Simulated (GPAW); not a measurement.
Computed results, one entry a study.

Quasiparticle gap of GeSe (Pnma) in GPAW. Symmetry: Pnma, No. 62, orthorhombic system. The conventional cell has a = 10.790 Å, b = 3.820 Å, c = 4.380 Å, α = 90.00°, β = 90.00°, γ = 90.00°. Ge has 3 Se at 2.54 to 2.58 Å nearest. Nearest to Se lie 3 Ge at 2.54 to 2.58 Å. Farther neighbours and most contacts between anions are not listed. The calculation used DFT, PBE, plane waves, PAW (and 1 further level or step) in GPAW 26.7.0, with cutoff 450 eV, GPAW PAW setups 1.2.1 data release, 2×4×4 k-mesh, nbands 154 in one of its runs. The PBE gap is 0.63 eV, indirect. The G0W0 gap on the mesh is 0.93 eV and the G0W0 gap over the zone (rigid shift) is 0.83 eV. The GW settings are 2×4×4 mesh, 144 bands, screening to 50 eV, Godby-Needs plasmon pole and the known limits are not at the basis limit; no spin-orbit coupling; coarse k mesh. It took 4 runs, 6 min in all on 4 MPI ranks of Arm Neoverse V1, shared host (the runs of this entry). G0W0 moves the gap on the mesh from 0.72 eV to 0.93 eV (+0.21 eV), with Z of 0.78 and 0.79 at the edges. The mesh misses the band edges by 0.09 eV in all; a rigid shift gives 0.83 eV for the zone. The database entry behind the starting cell differs from later determinations by our own check (about 0.3 % short). The cell and positions come from the Crystallography Open Database and are kept as given unless a step says otherwise. Limits: no spin-orbit coupling. Only 1 of the mesh's irreducible points was corrected, so a valley elsewhere could overtake. Bands and cutoff are finite, so the gap is not at the basis limit. The miss can reach some tenths of an eV and take either sign; the mesh is an error of its own. The 2×4×4 mesh is coarse for this cell, which bears on the long-range parts of exchange and screening.

[Runs of the session that timed out or met a known fault of the program may be left out.]

[Hosts, paths, dates, database ids (printed as entryN), source tags and the programs' standing remarks are cut or masked in the printed files.]
